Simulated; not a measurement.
## What a G0W0 run costs: sizes and times

Aim: a rule of thumb for the cost of G0W0 on one kind of machine.

Gaps and energies not marked as measured are computed: unnamed code, G0W0 at full frequency, plane waves, PAW.

In doubt: masses and optical values from hybrid runs of this build are listed as unsure (in some of the runs), which bears on the screening that GW takes from such a start.

### 1. The runs

All ran on 1 × NVIDIA GB200 (shared by 2 runs) with 24 threads of Arm Neoverse V2, shared host. The work measure is filled bands × summed bands × irreducible k × q points × (plane waves + screening plane waves² / 50), a rough count of the transforms and matrix updates.

| crystal | atoms | start | mesh | irreducible k | filled | summed | plane waves | screening waves | log10 work | time | memory (GiB) |
| --- | --- | --- | --- | --- | --- | --- | --- | --- | --- | --- | --- |
| CaZrS3 (Pnma) | 20 | LDA, hard PAW | 2×2×2 | 8 | 80 | 486 | 12093 | 393 | 10.58 | 8.13 s | 2.7 |
| CdWO4 (P2/c) | 12 | LDA | 4×2×4 | 20 | 58 | 171 | 2943 | 117 | 10.31 | 8.22 s | 1.4 |
| LaRhO3 (Pnma) | 20 | LDA, hard PAW | 2×2×2 | 8 | 92 | 526 | 15997 | 431 | 10.79 | 10.1 s | 3.4 |
| NaTaO3 (Pnma) | 20 | LDA | 2×2×2 | 8 | 80 | 1062 | 4555 | 999 | 11.12 | 13.7 s | 3.0 |
| LaRhO3 (Pnma) | 20 | LDA | 2×2×2 | 8 | 92 | 1027 | 4875 | 943 | 11.14 | 15.5 s | 3.2 |
| CrPbO4 (Crocoite) | 24 | LDA | 2×2×2 | 8 | 104 | 1022 | 6843 | 921 | 11.21 | 15.6 s | 3.5 |
| SnWO4 (Pnna) | 24 | r2SCAN | 2×2×4 | 12 | 104 | 264 | 8317 | 167 | 10.67 | 16.6 s | 2.7 |
| P2Ir (P2_1/c) | 12 | LDA, hard PAW | 4×2×4 | 20 | 82 | 473 | 6449 | 399 | 11.38 | 18.2 s | 3.2 |
| CaTiO3 (Perovskite) | 20 | LDA, hard PAW | 4×2×4 | 18 | 80 | 513 | 14409 | 427 | 11.63 | 45.8 s | 5.3 |
| LaNbO4 (C2/c) | 12 | LDA | 4×4×4 | 24 | 48 | 811 | 3257 | 749 | 11.94 | 60.8 s | 4.4 |
| Sr2Nb2O7 (Cmc2_1) | 22 | LDA, hard PAW | 4×4×2 | 14 | 88 | 502 | 19227 | 407 | 11.65 | 66.5 s | 5.7 |

A straight line through these points gives log10(time in s) = 0.59 × log10(work) −5.24, with a scatter of a factor of 1.4.

### 2. A new case

CdWO4 (P2/c): 12 atoms, start LDA, 4×2×4 mesh with 20 irreducible points, 58 filled and 379 summed bands, 2943 plane waves, 313 in the screening.

Question: How long should it take?

Its work measure is 10^10.84, for which the line gives 13 s. It took 9.6 s, within the scatter.

### 3. Summary of results

```json
{"fitted power": "0.59", "scatter": "a factor of 1.4", "range of times": "8.1 s to 66 s"}
```

What this shows: Time grows as the power 0.59 of the work measure, with a scatter of a factor of 1.4. A power well under one suggests that fixed costs and idle hardware weigh on the small runs, or that the measure overcounts the large ones. No start is a hybrid. The hardware was shared, which accounts for part of the scatter.

[Logs are printed without paths, hosts, clocks, repeated set-up lines and the standing remarks that a program may print on its own settings, such as how far it seeks lower states.]

[Hosts, paths, dates, database ids (printed as entryN), source tags and the programs' standing remarks are cut or masked in the printed files.]
